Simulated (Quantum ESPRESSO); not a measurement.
# Sn (Fd-3m): functionals and potentials for phonons, part 2 of 3

How much do the vibrations of Sn (Fd-3m) move from one level of theory to another?

Quantum ESPRESSO 7.5; DFT LDA, scalar-relativistic, plane waves, PseudoDojo norm-conserving pseudopotentials.

So far. Step 5 (Linear response at Γ): The acoustic modes at Γ come out as far as 0.9 cm⁻¹ from zero, where they should vanish, a small numerical error.

The database entry behind the starting cell differs from later determinations by our own check (about 0.3 % short, nanocrystals), so it need not match the best structure at ambient conditions.

**6. Zone-centre analysis**

A rigid shift of the crystal must cost nothing, but grids and finite bases break this; the acoustic sum rule is imposed before the matrix is diagonalised again.

The input, dynmat.in:

```
&INPUT
  fildyn = 'g.dyn'
  asr    = 'simple'
  fileig = 'dynmat.eig'
/
```

The run is started by

```sh
> dynmat.x -in dynmat.in > dynmat.out
```

The log of the run:

```text
[banner, memory and clock lines left out]
Program DYNMAT v.7.5

     Reading Dynamical Matrix from file g.dyn
     ...Force constants read
     ...epsilon and Z* not read (not found on file)
     A direction for q was not specified:TO-LO splitting will be absent

     Polarizability (A^3 units)
     multiply by 1.000000 for Clausius-Mossotti correction
         0.000000    0.000000    0.000000
         0.000000    0.000000    0.000000
         0.000000    0.000000    0.000000

     IR activities are in (D/A)^2/amu units

# mode   [cm-1]    [THz]      IR
    1      0.00    0.0000    0.0000
    2      0.00    0.0000    0.0000
    3      0.00    0.0000    0.0000
    4    186.34    5.5863    0.0000
    5    186.34    5.5863    0.0000
    6    186.34    5.5863    0.0000
```

It took 0.78 s on 1 thread of Intel Xeon at 2.50GHz (Skylake/Cascade Lake), shared host.

Unit eigenvectors of the mass-weighted matrix after the sum rule; no LO-TO term. Modes at Γ:

```
mode  frequency (cm⁻¹)  symmetry
   1               0.0  acoustic
   2               0.0  acoustic
   3               0.0  acoustic
   4             186.3       T2g
   5             186.3       T2g
   6             186.3       T2g
```

Displacements in mode 5 (186.3 cm⁻¹), the largest set to 1:
```
Sn1  0.00  0.00  1.00
Sn2  0.00  0.00 -1.00
```

The rule moves no optical mode by more than 0.1 cm⁻¹.

**7. Relaxation, PBE, PseudoDojo NC**

Each level has its own equilibrium cell, and frequencies belong to that cell.

The potential files change with the level, under the same file names as before.

This step: DFT PBE, scalar-relativistic, plane waves, PseudoDojo norm-conserving pseudopotentials (Quantum ESPRESSO 7.5).

The input, relax.in:

```
&CONTROL
  calculation   = 'vc-relax'
  prefix        = 'x'
  outdir        = './tmp'
  pseudo_dir    = './pseudo'
  tprnfor       = .true.
  tstress       = .true.
  forc_conv_thr = 2.0d-05
  etot_conv_thr = 1.0d-07
  nstep         = 40
/
&SYSTEM
  ibrav       = 0
  nat         = 2
  ntyp        = 1
  ecutwfc     = 86
  occupations = 'smearing'
  smearing    = 'mv'
  degauss     = 0.02
/
&ELECTRONS
  conv_thr         = 1.0d-11
  mixing_beta      = 0.7
  electron_maxstep = 100
/
&IONS
/
&CELL
  press_conv_thr = 0.2
/
ATOMIC_SPECIES
 Sn    118.7100  Sn.upf
CELL_PARAMETERS angstrom
     0.000000000    3.236242008    3.236242008
     3.236242008    0.000000000    3.236242008
     3.236242008    3.236242008    0.000000000
ATOMIC_POSITIONS crystal
 Sn     0.000000000   0.000000000   0.000000000
 Sn     0.250000000   0.250000000   0.250000000
K_POINTS automatic
 10 10 10 0 0 0
```

The run is started by

```sh
> OMP_NUM_THREADS=1 mpirun -n 4 pw.x -nk 4 -in relax.in > relax.out
```

The log of the run:

```text
[banners, grids, parts of the stress and lines that vanish by symmetry left out]
[banner, memory and clock lines left out]
Program PWSCF v.7.5

[...]
kinetic-energy cutoff     =      86.0000  Ry
     charge density cutoff     =     344.0000  Ry
     scf convergence threshold =      1.0E-11
[...]
energy convergence thresh.=      1.0E-07
     force convergence thresh. =      2.0E-05
     press convergence thresh. =      2.0E-01
     Exchange-correlation= PBE
                           (   1   4   3   4   0   0   0)
[...]
48 Sym. Ops., with inversion, found (24 have fractional translation)
[...]
number of k points=    47  Marzari-Vanderbilt smearing, width (Ry)=  0.0200
[...]
End of self-consistent calculation
[...]
the Fermi energy is     8.1988 ev
!    total energy              =    -315.22643692 Ry
[...]
charge density cutoff     =     344.0000  Ry
     scf convergence threshold =      1.0E-13
[...]
press convergence thresh. =      2.0E-01
     Exchange-correlation= PBE
                           (   1   4   3   4   0   0   0)
[...]
48 Sym. Ops., with inversion, found (24 have fractional translation)
[...]
number of k points=    47  Marzari-Vanderbilt smearing, width (Ry)=  0.0200
[...]
End of self-consistent calculation
[...]
the Fermi energy is     7.0876 ev
!    total energy              =    -315.23115955 Ry
[...]
convergence has been achieved in  11 iterations
[...]
atom    1 type  1   force =    -0.00000000    0.00000000   -0.00000000
     atom    2 type  1   force =     0.00000000   -0.00000000    0.00000000
     Total force =     0.000000     Total SCF correction =     0.000000
[...]
total   stress  (Ry/bohr**3)                   (kbar)     P=        0.05
[...]
XML data file, charge density, pseudopotentials, collected wavefunctions
```

It took 9.5 min on 4 MPI ranks; 38 min of CPU time.

Step by step:

```
step  energy less that of the first step (eV)  largest force (eV/Å)  pressure (GPa)  volume (Å³)
   1                                   0.0000                0.0000            3.73        67.79
   2                                  -0.0262                0.0000            2.76        69.09
   3                                  -0.0467                0.0000            1.80        70.53
   4                                  -0.0624                0.0000            0.52        72.74
   5                                  -0.0640                0.0000            0.04        73.68
   6                                  -0.0640                0.0000            0.00        73.77
   7                                  -0.0640                0.0000            0.00        73.77
   8                                  -0.0643                0.0000            0.01        73.77
```

```
conventional cell, symmetrised  before  after  change
                         a (Å)   6.472  6.657  +2.9 %
                         b (Å)   6.472  6.657  +2.9 %
                         c (Å)   6.472  6.657  +2.9 %
              volume (Å³/atom)   33.89  36.88  +8.8 %
```

Final coordinates:

```
Sn
1.0
     0.00000    3.32870    3.32870
     3.32870    0.00000    3.32870
     3.32870    3.32870    0.00000
Sn
2
Direct
  0.00000 0.00000 0.00000
  0.25000 0.25000 0.25000
```

This step gave:

| Quantity | Value |
| --- | --- |
| volume per atom | 36.88 Å³ |
| pressure | 0.005 GPa |

The volume changes by +8.8 % from the cell with which this run began.

**8. Self-consistent run for the response, PBE, PseudoDojo NC**

The input, scf.in:

```
&CONTROL
  calculation = 'scf'
  prefix      = 'x'
  outdir      = './tmp'
  pseudo_dir  = './pseudo'
  tprnfor     = .true.
  tstress     = .true.
/
&SYSTEM
  ibrav       = 0
  nat         = 2
  ntyp        = 1
  ecutwfc     = 72.0
  occupations = 'smearing'
  smearing    = 'mv'
  degauss     = 0.02
/
&ELECTRONS
  conv_thr         = 1.0d-12
  mixing_beta      = 0.7
  electron_maxstep = 100
/
ATOMIC_SPECIES
 Sn    118.7100  Sn.upf
CELL_PARAMETERS angstrom
     0.000000000    3.328704034    3.328704034
     3.328704034    0.000000000    3.328704034
     3.328704034    3.328704034    0.000000000
ATOMIC_POSITIONS crystal
 Sn     0.000000000   0.000000000   0.000000000
 Sn     0.250000000   0.250000000   0.250000000
K_POINTS automatic
 12 12 12 0 0 0
```

The run is started by

```sh
> OMP_NUM_THREADS=1 mpirun -n 4 pw.x -nk 4 -in scf.in > scf.out
```

The log of the run:

```text
[banners, grids, parts of the stress and lines that vanish by symmetry left out]
[banner, memory and clock lines left out]
Program PWSCF v.7.5

[...]
kinetic-energy cutoff     =      72.0000  Ry
     charge density cutoff     =     288.0000  Ry
     scf convergence threshold =      1.0E-12
[...]
Exchange-correlation= PBE
                           (   1   4   3   4   0   0   0)
[...]
48 Sym. Ops., with inversion, found (24 have fractional translation)
[...]
number of k points=    72  Marzari-Vanderbilt smearing, width (Ry)=  0.0200
[...]
End of self-consistent calculation
[...]
the Fermi energy is     7.0946 ev
!    total energy              =    -315.23122344 Ry
[...]
convergence has been achieved in   9 iterations
[...]
atom    1 type  1   force =    -0.00000000    0.00000000    0.00000000
     atom    2 type  1   force =     0.00000000    0.00000000   -0.00000000
     Total force =     0.000000     Total SCF correction =     0.000000
[...]
total   stress  (Ry/bohr**3)                   (kbar)     P=       -0.22
[...]
XML data file, charge density, pseudopotentials, collected wavefunctions
```

Elapsed: 2.1 min, on 4 MPI ranks; 8.5 min of CPU time.

This step gave:

```yaml
pressure: -0.02200 GPa
```

**9. Zone-centre response, PBE, PseudoDojo NC**

It starts from a fresh copy of the ground state of step 8.

The input, ph.in:

```
phonons
&INPUTPH
  prefix       = 'x'
  outdir       = './tmp'
  fildyn       = 'g.dyn'
  tr2_ph       = 1.0d-18
  alpha_mix(1) = 0.4
  nmix_ph      = 8
/
0.000000000000 0.000000000000 0.000000000000
```

The run is started by

```sh
> OMP_NUM_THREADS=1 mpirun -n 4 ph.x -nk 4 -in ph.in > ph.out
```

The log of the run:

```text
[banners, grids, parts of the stress and lines that vanish by symmetry left out]
[banner, memory and clock lines left out]
Program PHONON v.7.5

[...]
Exchange-correlation= PBE
                           (   1   4   3   4   0   0   0)
[...]
kinetic-energy cut-off    =      72.0000  Ry
     charge density cut-off    =     288.0000  Ry
     convergence threshold     =      1.0E-18
[...]
Exchange-correlation= PBE
                           (   1   4   3   4   0   0   0)
[...]
q = (   0.0000000   0.0000000   0.0000000 )
     49 Sym.Ops. (with q -> -q+G )
     G cutoff =  577.3123  (  40857 G-vectors)     FFT grid: ( 60, 60, 60)
     number of k points=    72  Marzari-Vanderbilt smearing, width (Ry)=  0.0200
[...]
Mode symmetry, O_h (m-3m)  point group:
[...]
Representation #   1 modes #   1   2   3
[...]
End of self-consistent calculation
     Convergence has been achieved
     Representation #   2 modes #   4   5   6
[...]
End of self-consistent calculation
     Convergence has been achieved
[...]
q = (    0.000000000   0.000000000   0.000000000 )
[...]
freq (    1) =      -0.022227 [THz] =      -0.741402 [cm-1]
     freq (    2) =      -0.022227 [THz] =      -0.741402 [cm-1]
     freq (    3) =      -0.022227 [THz] =      -0.741402 [cm-1]
     freq (    4) =       5.187645 [THz] =     173.041214 [cm-1]
     freq (    5) =       5.187645 [THz] =     173.041214 [cm-1]
     freq (    6) =       5.187645 [THz] =     173.041214 [cm-1]
[...]
Mode symmetry, O_h (m-3m)  point group:
     freq (   1-   3) =         -0.7  [cm-1]   --> T_1u G_15  G_4- I
     freq (   4-   6) =        173.0  [cm-1]   --> T_2g G_25' G_5+ R
```

Wall time 43 min (4 MPI ranks); 2.9 h of CPU time.

This step gave:

```
largest acoustic frequency at the zone centre before the sum rule : -0.74 cm⁻¹
highest optical zone-centre mode (no LO-TO term)                  : 173.0 cm⁻¹
lowest optical zone-centre mode                                   : 173.0 cm⁻¹
```

The acoustic modes at Γ come out as far as 0.7 cm⁻¹ from zero, where they should vanish, a small numerical error.

**10. Zone-centre analysis, PBE, PseudoDojo NC**

dynmat.in is that of step 6.

The run is started by

```sh
> dynmat.x -in dynmat.in > dynmat.out
```

The log of the run:

```text
[banner, memory and clock lines left out]
Program DYNMAT v.7.5

     Reading Dynamical Matrix from file g.dyn
     ...Force constants read
     ...epsilon and Z* not read (not found on file)
     A direction for q was not specified:TO-LO splitting will be absent

     Polarizability (A^3 units)
     multiply by 1.000000 for Clausius-Mossotti correction
         0.000000    0.000000    0.000000
         0.000000    0.000000    0.000000
         0.000000    0.000000    0.000000

     IR activities are in (D/A)^2/amu units

# mode   [cm-1]    [THz]      IR
    1      0.00    0.0000    0.0000
    2      0.00    0.0000    0.0000
    3      0.00    0.0000    0.0000
    4    173.04    5.1877    0.0000
    5    173.04    5.1877    0.0000
    6    173.04    5.1877    0.0000
```

The job ended after 0.75 s (1 thread).

Unit eigenvectors of the mass-weighted matrix after the sum rule; no LO-TO term. Modes at Γ:

```
mode  frequency (cm⁻¹)  symmetry
   1               0.0  acoustic
   2               0.0  acoustic
   3               0.0  acoustic
   4             173.0       T2g
   5             173.0       T2g
   6             173.0       T2g
```

With PBE and PseudoDojo NC the highest optical mode lies at 173 cm⁻¹, -7.1 % from the first level, in a cell 8.8 % larger.

**11. A frozen mode, PBE, PseudoDojo NC**

The atoms are moved along one mode, by 0.015 Å at most in any Cartesian component, and the restoring forces give its frequency without the response code: a check of the response kernel of this functional.

The input, frozen.in:

```
&CONTROL
  calculation = 'scf'
  prefix      = 'x'
  outdir      = './tmp'
  pseudo_dir  = './pseudo'
  tprnfor     = .true.
/
&SYSTEM
  ibrav       = 0
  nat         = 2
  ntyp        = 1
  ecutwfc     = 72.0
  occupations = 'smearing'
  smearing    = 'mv'
  degauss     = 0.02
/
&ELECTRONS
  conv_thr         = 1.0d-11
  mixing_beta      = 0.7
  electron_maxstep = 100
/
ATOMIC_SPECIES
 Sn    118.7100  Sn.upf
CELL_PARAMETERS angstrom
     0.000000000    3.328704034    3.328704034
     3.328704034    0.000000000    3.328704034
     3.328704034    3.328704034    0.000000000
ATOMIC_POSITIONS crystal
 Sn    -0.002253129   0.002253129   0.002253129
 Sn     0.252253129   0.247746871   0.247746871
K_POINTS automatic
 12 12 12 0 0 0
```

The run is started by

```sh
> OMP_NUM_THREADS=1 mpirun -n 4 pw.x -nk 4 -in frozen.in > frozen.out
```

The log of the run:

```text
[banner, memory and clock lines left out]
Program PWSCF v.7.5

     Message from routine setup:
     using ibrav=0 with symmetry is DISCOURAGED, use correct ibrav instead

     G-vector sticks info

     bravais-lattice index     =            0
     lattice parameter (alat)  =       8.8959  a.u.
     unit-cell volume          =     497.7968 (a.u.)^3
     number of atoms/cell      =            2
     number of atomic types    =            1
     number of electrons       =        28.00
     number of Kohn-Sham states=           18
     kinetic-energy cutoff     =      72.0000  Ry
     charge density cutoff     =     288.0000  Ry
     scf convergence threshold =      1.0E-11
     mixing beta               =       0.7000
     number of iterations used =            8  plain     mixing
     Exchange-correlation= PBE
                           (   1   4   3   4   0   0   0)

     celldm(1)=   8.895883  celldm(2)=   0.000000  celldm(3)=   0.000000
     celldm(4)=   0.000000  celldm(5)=   0.000000  celldm(6)=   0.000000

     crystal axes: (cart. coord. in units of alat)
               a(1) = (   0.000000   0.707107   0.707107 )
               a(2) = (   0.707107   0.000000   0.707107 )
               a(3) = (   0.707107   0.707107   0.000000 )

     reciprocal axes: (cart. coord. in units 2 pi/alat)
               b(1) = ( -0.707107  0.707107  0.707107 )
               b(2) = (  0.707107 -0.707107  0.707107 )
               b(3) = (  0.707107  0.707107 -0.707107 )

     PseudoPot. # 1 for Sn read from file:
     ./pseudo/Sn.upf
     Pseudo is Norm-conserving + core correction, Zval = 14.0
     Using radial grid of 1628 points,  6 beta functions with:
                l(1) =   0
                l(2) =   0
                l(3) =   1
                l(4) =   1
                l(5) =   2
                l(6) =   2

     atomic species   valence    mass     pseudopotential
     Sn               14.00   118.71000     Sn( 1.00)

      8 Sym. Ops., with inversion, found ( 4 have fractional translation)

   Cartesian axes

     site n.     atom                  positions (alat units)
         1        Sn     tau(   1) = (   0.0031864  -0.0000000   0.0000000  )
         2        Sn     tau(   2) = (   0.3503670   0.3535534   0.3535534  )

     number of k points=   280  Marzari-Vanderbilt smearing, width (Ry)=  0.0200

     Number of k-points >= 100: set verbosity='high' to print them.

     Dense  grid:    40857 G-vectors     FFT dimensions: (  60,  60,  60)

     Initial potential from superposition of free atoms

     starting charge      27.9969, renormalised to      28.0000
     Starting wfcs are   18 randomized atomic wfcs

     per-process dynamical memory:   140.6 Mb

     Self-consistent Calculation

     iteration #  1     ecut=    72.00 Ry     beta= 0.70
     Davidson diagonalization with overlap
     ethr =  1.00E-02,  avg # of iterations =  3.9

     Threshold (ethr) on eigenvalues was too large:
     Diagonalizing with lowered threshold

     Davidson diagonalization with overlap
     ethr =  6.87E-05,  avg # of iterations =  4.2

     total energy              =    -315.22985619 Ry
     estimated scf accuracy    <       0.02255693 Ry

     iteration #  2     ecut=    72.00 Ry     beta= 0.70
     Davidson diagonalization with overlap
     ethr =  8.06E-05,  avg # of iterations =  1.0

     total energy              =    -315.23088453 Ry
     estimated scf accuracy    <       0.00134685 Ry

     iteration #  3     ecut=    72.00 Ry     beta= 0.70
     Davidson diagonalization with overlap
     ethr =  4.81E-06,  avg # of iterations =  2.9

     total energy              =    -315.23099993 Ry
     estimated scf accuracy    <       0.00003132 Ry

     iteration #  4     ecut=    72.00 Ry     beta= 0.70
     Davidson diagonalization with overlap
     ethr =  1.12E-07,  avg # of iterations =  2.1

     total energy              =    -315.23100663 Ry
     estimated scf accuracy    <       0.00000283 Ry

     iteration #  5     ecut=    72.00 Ry     beta= 0.70
     Davidson diagonalization with overlap
     ethr =  1.01E-08,  avg # of iterations =  2.2

     total energy              =    -315.23100714 Ry
     estimated scf accuracy    <       0.00000012 Ry

     iteration #  6     ecut=    72.00 Ry     beta= 0.70
     Davidson diagonalization with overlap
     ethr =  4.19E-10,  avg # of iterations =  2.2

     total energy              =    -315.23100716 Ry
     estimated scf accuracy    <       0.00000001 Ry

     iteration #  7     ecut=    72.00 Ry     beta= 0.70
     Davidson diagonalization with overlap
     ethr =  3.92E-11,  avg # of iterations =  2.8

     total energy              =    -315.23100717 Ry
     estimated scf accuracy    <          2.0E-10 Ry

     iteration #  8     ecut=    72.00 Ry     beta= 0.70
     Davidson diagonalization with overlap
     ethr =  7.15E-13,  avg # of iterations =  3.2

     End of self-consistent calculation

     Number of k-points >= 100: set verbosity='high' to print the bands.

     the Fermi energy is     7.0968 ev

!    total energy              =    -315.23100717 Ry
     estimated scf accuracy    <          5.3E-12 Ry
     smearing contrib. (-TS)   =       0.00025989 Ry
     internal energy E=F+TS    =    -315.23126705 Ry

     The total energy is F=E-TS. E is the sum of the following terms:
     one-electron contribution =    -149.29232443 Ry
     hartree contribution      =      90.02595142 Ry
     xc contribution           =     -88.12352876 Ry
     ewald contribution        =    -167.84136528 Ry

     convergence has been achieved in   8 iterations

     Forces acting on atoms (cartesian axes, Ry/au):

     atom    1 type  1   force =    -0.00763386    0.00000000   -0.00000000
     atom    2 type  1   force =     0.00763386   -0.00000000    0.00000000

     Total force =     0.010796     Total SCF correction =     0.000005

     XML data file, charge density, pseudopotentials, collected wavefunctions
```

Wall time 6.2 min (4 MPI ranks); 25 min of CPU time.

Read from the output:

```yaml
frequency_from_the_forces: 173.1 cm⁻¹
frequency_from_linear_response: 173 cm⁻¹
```

The forces give 173.1 cm⁻¹ against 173.0 cm⁻¹ from linear response after the sum rule.

(Continued in part 3 of 3.)

[Host names and launcher messages were left out of these logs when they were recorded.]

[Logs are printed without paths, hosts, clocks, repeated set-up lines and the standing remarks that a program may print on its own settings, such as how far it seeks lower states.]

[Hosts, paths, dates, database ids (printed as entryN), source tags and the programs' standing remarks are cut or masked in the printed files.]
